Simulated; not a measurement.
**Relaxing a frame of liquid ZrO2 from 3073 K (195 atoms)**

How does a frame of liquid ZrO2 from 3073 K (195 atoms) relax, and what do bonds, charges and levels look like afterwards?

Method: Kohn-Sham DFT, PBE, PAW (set soft_2), plane waves.

## Step 1: Starting point

The cell holds 195 atoms: 130 O and 65 Zr. Its edges and angles: a = 14.398 Å, b = 14.398 Å, c = 14.398 Å, α = 90.0°, β = 90.0°, γ = 90.0°. 195 atoms (130 O, 65 Zr) placed at random at 4.46 g/cm³, melted at 4500 K for 20 ps at fixed volume with the Morse and Coulomb pair potential with partial charges (Pedone, Malavasi, Menziani, Cormack and Segre, J. Phys. Chem. B 110, 11780 (2006)). Snapshot at the end of a hold of 20 ps at 3073 K and fixed volume.

What the set-up can't give: The starting topology of bonds comes from the classical model. The Brillouin zone is sampled at Γ only, in a cell whose shortest periodic width is 14 Å.

## Step 2: Single point at the start

A single point comes first, to see the forces before anything moves.

Input file input.yaml:

```yaml
crystal:
  lattice:
    - [14.398, 0.0, 0.0]
    - [0.0, 14.398, 0.0]
    - [0.0, 0.0, 14.398]
  atoms:
    - { symbol: O, position: [0.50911, 0.62941, 0.12966] }
    - { symbol: O, position: [0.00054, 0.22159, 0.38166] }
    - { symbol: O, position: [0.60483, 0.98481, 0.74707] }
    - { symbol: O, position: [0.69605, 0.36779, 0.76228] }
    [... 185 atom lines left out ...]
    - { symbol: Zr, position: [0.94391, 0.03345, 0.8608] }
    - { symbol: Zr, position: [0.72605, 0.92642, 0.47018] }
    - { symbol: Zr, position: [0.97389, 0.99089, 0.63597] }
    - { symbol: Zr, position: [0.38896, 0.95466, 0.47892] }
    - { symbol: Zr, position: [0.37173, 0.02839, 0.00376] }
    - { symbol: Zr, position: [0.52565, 0.8305, 0.93612] }
kpoints:
  mp_grid: { grid: [1, 1, 1] }
hamiltonian:
  xc: pbe
scf:
  occupations: { method: fermi_dirac, width: 0.265 }
output:
  forces: true
  stress: true
  populations: true
  dos:
    method: { smearing: { sigma: 0.15 } }
    de: 0.1
    projected: { site_lists: { O: [O], Zr: [Zr] } }
  eigenvalues: true
```

Launch:

```bash
$ dft run input.yaml --threads 8 --pin off --max-ram 15872MiB --backend cpu --events-out ev --progress --plain --runs-dir out
```

Wall time 2.6 min (8 threads of Arm Neoverse V1, shared host); peak memory 6.7 GiB; 20 min of CPU time.

The run gave:

| Item | Value |
| --- | --- |
| free energy | -345952.2657 eV |
| free energy per atom | -1774.1142 eV/atom |
| SCF cycles | 13 |
| pressure | -8.825 GPa |
| r.m.s. force component | 1.493 eV/Å |
| longest force | 5.561 eV/Å |
| Fermi energy | 8.455 eV |
| levels partly filled by over 2 per cent | 14 |
| spilling of the projection | 0.004698 |

The r.m.s. force component of 1.5 eV/Å and the pressure of -8.8 GPa set the starting point.

Neighbours are counted within 2.82 Å (O-Zr).

Length of the force by element and coordination:

```csv
element,coordination,atoms,mean length of the force (eV/Å),spread,least,most
O,all,130,2.10,0.897,0.295,5.26
O,2,25,1.91,0.805,0.486,3.91
O,3,96,2.14,0.941,0.295,5.26
O,4,9,2.15,0.532,0.904,2.81
Zr,all,65,2.90,1.13,0.490,5.56
Zr,5,23,2.82,1.21,0.490,4.77
Zr,6,35,2.87,1.05,1.18,5.56
Zr,7,7,3.27,1.16,1.23,4.93
```

## Step 3: Relaxation

With the cell held, the atoms are moved downhill towards a nearby minimum.

input.yaml, the sections that differ from step 2:

```yaml
output:
  forces: true
relax:
  f_tol: 0.03
  max_steps: 200
# crystal, kpoints, hamiltonian, scf: as in step 2
```

Run time: 48 min. Hardware: 8 threads; peak memory 6.6 GiB; 6.2 h of CPU time.

Step by step (22 of 46):

```csv
step,energy less that of the first step (eV),largest force component (eV/Å)
1,0.0000,5.4791
3,-43.2488,1.3344
5,-56.3078,0.7635
7,-60.5653,0.6707
10,-62.9738,0.3768
12,-64.7094,0.4070
14,-65.7636,0.1825
16,-66.0209,0.1465
18,-66.1365,0.4750
20,-66.5547,0.2929
22,-67.0306,0.2034
25,-67.1868,0.1848
27,-67.1830,0.2954
29,-67.2348,0.0613
31,-67.2685,0.1550
33,-67.3353,0.1657
35,-67.3814,0.1679
37,-67.5827,0.4194
40,-67.8801,0.2728
42,-67.9185,0.2086
44,-67.9289,0.0643
46,-67.9341,0.0185
```

Relaxation steps 27, 40, 42, 44 were tried and not accepted.

The atoms that moved most (Å):

```csv
atom,dx,dy,dz,length
O1,-0.360,0.324,1.270,1.360
O56,-0.627,-1.191,-0.049,1.347
O57,-0.075,0.899,-0.990,1.339
O120,-0.158,0.238,-1.285,1.316
O54,-0.406,-1.197,0.068,1.266
O126,-1.084,0.090,-0.553,1.220
Zr142,0.710,0.810,-0.528,1.200
O81,0.860,0.369,0.749,1.199
```

The relaxation changed the energy by -348 meV/atom, and atoms moved by 0.67 Å r.m.s., 1.4 Å at most.

## Step 4: Structure statistics after relaxation

Bonds before and after, by the cutoffs listed below:

```csv
pair,bonds before,bonds after,mean before (Å),mean after (Å),spread before (Å),spread after (Å)
O-Zr,378,371,2.216,2.141,0.208,0.152
```

Density 4.46 g/cm³, 15.31 Å³ an atom.

Pair distribution functions g(r), in bins of 0.1 Å:

```csv
r (Å),total,O-O,O-Zr,Zr-Zr
1.75,0.00,0.00,0.00,0.00
1.85,0.07,0.00,0.16,0.00
1.95,1.72,0.00,3.87,0.00
2.05,3.38,0.00,7.61,0.00
2.15,2.82,0.00,6.35,0.00
2.25,1.25,0.00,2.80,0.00
2.35,0.53,0.00,1.18,0.00
2.45,0.27,0.09,0.52,0.00
2.55,0.53,0.90,0.30,0.00
2.65,0.87,1.80,0.16,0.00
2.75,0.97,2.11,0.07,0.00
2.85,1.22,2.70,0.04,0.00
2.95,1.04,2.24,0.10,0.00
3.05,0.97,2.11,0.06,0.00
3.15,0.96,1.93,0.08,0.56
3.25,1.05,1.55,0.26,2.23
3.35,1.00,1.23,0.33,2.80
3.45,0.93,0.99,0.47,2.55
3.55,0.70,0.89,0.38,1.24
3.65,0.90,0.97,0.61,1.78
3.75,0.87,0.50,0.84,2.48
3.85,1.06,0.61,1.08,2.82
3.95,1.01,0.72,1.03,2.08
4.05,1.12,1.15,1.01,1.44
4.15,1.04,0.83,1.27,0.98
4.25,0.97,0.76,1.31,0.44
4.35,1.00,0.78,1.37,0.42
4.45,0.97,0.74,1.26,0.74
4.55,0.98,0.47,1.56,0.65
4.65,1.13,0.69,1.76,0.37
4.75,1.07,0.62,1.64,0.60
4.85,0.93,0.82,1.15,0.43
4.95,1.03,0.79,1.38,0.64
5.05,0.98,0.95,1.08,0.75
5.15,1.06,1.10,1.11,0.72
5.25,0.97,1.11,0.90,0.69
5.35,0.97,1.11,0.86,0.83
5.45,1.17,1.47,0.90,1.02
5.55,1.16,1.41,0.90,1.13
5.65,1.06,1.29,0.79,1.27
5.75,0.93,1.19,0.64,1.05
5.85,0.99,1.12,0.85,1.05
5.95,1.06,1.27,0.88,0.92
6.05,0.94,1.06,0.72,1.32
```

Bonds by pair of elements; cutoffs follow the first minimum of g(r), held within bounds set by covalent radii, and pairs that aren't listed don't count as bonded:

```csv
pair A-B,cutoff (Å),bonds,mean length (Å),spread (Å),shortest (Å),B about A,A about B
O-Zr,2.88,371,2.14,0.152,1.89,2.85,5.71
```

How many atoms have how many bonded neighbours:

```csv
element,mean,2,3,4,5,6,7,8
O,2.85,33,83,14,0,0,0,0
Zr,5.71,0,0,1,24,34,5,1
```

Bond angles (no mean is given where the spread exceeds 20°):

```csv
angle,count,mean (°),spread (°)
O-Zr-O,889,-,-
Zr-O-Zr,366,118,19.8
```

Bond length by coordination (bonds to H left out):

```csv
element,coordination,atoms,mean bond length (Å)
O,2,33,1.99
O,3,83,2.15
O,4,14,2.29
Zr,4,1,2.02
Zr,5,24,2.08
Zr,6,34,2.15
Zr,7,5,2.24
Zr,8,1,2.30
```

First main peaks of g(r), for some of the pairs, lie near 2.8 Å (O-O) and 2.1 Å (O-Zr). By these cutoffs 64 % of O atoms have 3 and 52 % of Zr atoms have 6 bonded neighbours. Bonds at O atoms with 2 neighbours average 1.99 Å, against 2.29 Å at those with 4.

## Step 5: Single point at the relaxed geometry

One more single point at the end of the walk gives the fuller output and checks the residual forces.

Input file input.yaml:

```yaml
crystal:
  lattice:
    - [14.398, 0.0, 0.0]
    - [0.0, 14.398, 0.0]
    - [0.0, 0.0, 14.398]
  atoms:
    - { symbol: O, position: [0.48408, 0.65188, 0.2179] }
    - { symbol: O, position: [0.01157, 0.20414, 0.40795] }
    - { symbol: O, position: [0.64951, 0.0084, 0.71027] }
    - { symbol: O, position: [0.71723, 0.40824, 0.77562] }
    [... 185 atom lines left out ...]
    - { symbol: Zr, position: [0.89696, 0.03353, 0.90259] }
    - { symbol: Zr, position: [0.71938, 0.95665, 0.46779] }
    - { symbol: Zr, position: [0.96193, 0.0005, 0.63745] }
    - { symbol: Zr, position: [0.34771, 0.91533, 0.43182] }
    - { symbol: Zr, position: [0.36409, 0.05018, 0.9975] }
    - { symbol: Zr, position: [0.52277, 0.83746, 0.9749] }
kpoints:
  mp_grid: { grid: [1, 1, 1] }
hamiltonian:
  xc: pbe
scf:
  occupations: { method: fermi_dirac, width: 0.265 }
output:
  forces: true
  stress: true
  populations: true
  dos:
    method: { smearing: { sigma: 0.15 } }
    de: 0.1
    projected: { site_lists: { O: [O], Zr: [Zr] } }
  eigenvalues: true
  write_density: true
  write_potential: true
  volumetric_format: npy
  elf: true
```

Elapsed: 2.6 min, on 8 threads; peak memory 6.6 GiB.

The program notes that the exchange-correlation potential is rough where the density is thin.

Read from the output:

| Property | Result |
| --- | --- |
| free energy | -346020.1998 eV |
| free energy per atom | -1774.4626 eV/atom |
| SCF cycles | 11 |
| pressure | -2.939 GPa |
| r.m.s. force component | 0.00393 eV/Å |
| longest force | 0.02473 eV/Å |
| Fermi energy | 8.43 eV |
| gap (highest filled to lowest empty level) | 3.17 eV |
| spilling of the projection | 0.004487 |

Löwdin charges by element and coordination (they lack the spilled electrons, 0.036 e an atom on average):

```csv
element,coordination,atoms,mean charge (e),spread,least,most
O,all,130,-0.675,0.041,-0.779,-0.567
O,2,33,-0.629,0.0265,-0.689,-0.567
O,3,83,-0.688,0.0314,-0.779,-0.629
O,4,14,-0.712,0.026,-0.755,-0.67
Zr,all,65,1.46,0.0288,1.39,1.51
Zr,4,1,1.48,0,1.48,1.48
Zr,5,24,1.46,0.0299,1.4,1.51
Zr,6,34,1.46,0.0275,1.39,1.50
Zr,7,5,1.46,0.0283,1.42,1.51
Zr,8,1,1.41,0,1.41,1.41
```

States in the cell by windows of 1 eV, zero at the Fermi level; the larger projections on atomic orbitals stand beside the total:

```csv
from (eV),to (eV),total,O p,Zr d
-14,-7,0.0,0.0,0.0
-7,-6,18.2,12.4,4.7
-6,-5,171.4,119.7,44.0
-5,-4,185.7,140.5,36.8
-4,-3,197.8,167.6,22.3
-3,-2,186.1,170.3,10.7
-2,-1,20.8,19.6,0.8
-1,1,0.0,0.0,0.0
1,2,13.2,1.3,11.0
2,3,135.2,14.3,110.9
3,4,165.5,24.2,125.8
4,5,135.5,24.7,89.3
```

Between -26 and -14 eV lie 260 more states.

The stored curve holds about 1040 of the 1560 electrons; the rest, give or take the few that broadening carries across the Fermi level, lie in deeper levels below its range.

The levels nearest the highest filled one (over half full), pooled over k-points and spins:

```csv
level less the highest filled one (eV),occupation
-0.215,2.00
-0.212,2.00
-0.180,2.00
-0.137,2.00
-0.0873,2.00
0,2.00
3.17,0.008
3.45,0.003
3.55,0.002
3.60,0.002
3.63,0.001
3.64,0.001
```

Mean Löwdin charges: O -0.68, Zr +1.46 e (they miss 0.45 % of the electrons, so they add up to more than the cell's charge). The largest share in the top eV of filled states is O p (94 % of the projected weight), and in the lowest eV of empty states Zr d (85 % of the projected weight).

1 further run on a deliberately doubtful input is not shown.

## Step 6: Outcome

```json
{
  "energy change in the relaxation": "-348.4 meV/atom",
  "r.m.s. displacement": "0.669 Å",
  "largest displacement": "1.36 Å",
  "free energy per atom": "-1774.4626 eV/atom",
  "pressure": "-2.939 GPa",
  "r.m.s. force component": "0.00393 eV/Å",
  "gap (highest filled to lowest empty level)": "3.17 eV",
  "wall time of the 3 DFT runs": "53 min"
}
```

What this shows: Relaxation lowers the energy by 348 meV/atom and moves atoms by 0.67 Å r.m.s.; the r.m.s. force component goes from 1.5 to 0.0039 eV/Å, the pressure goes from -8.8 to -2.9 GPa. By the final cutoffs 34 of 378 bonded pairs parted and 27 joined. First to last step the energy falls by 67.934 eV; the largest move, 1.36 Å, is that of O1, with 2 other atoms within 2 % of it. The O-Zr bonds go from 2.216 Å (spread 0.208) to 2.141 Å (spread 0.152), and their number from 378 to 371. Counting bonds as in the table, 64 % of O atoms have 3 and 52 % of Zr atoms have 6 bonded neighbours. The highest filled and lowest empty levels differ by 3.17 eV (at Γ alone); a semilocal functional tends to put such gaps too low. In a disordered cell it changes from sample to sample and from frame to frame.

Caveats: The network of bonds at the start is that of the classical potential that made the cell; in DFT 34 of its 378 bonded pairs passed out of the cutoffs and 27 came within them. The pressure of -2.9 GPa says that the cell would shrink at this level of theory.

[Logs are printed without paths, hosts, clocks, repeated set-up lines and the standing remarks that a program may print on its own settings, such as how far it seeks lower states.]

[Hosts, paths, dates, database ids (printed as entryN), source tags and the programs' standing remarks are cut or masked in the printed files.]
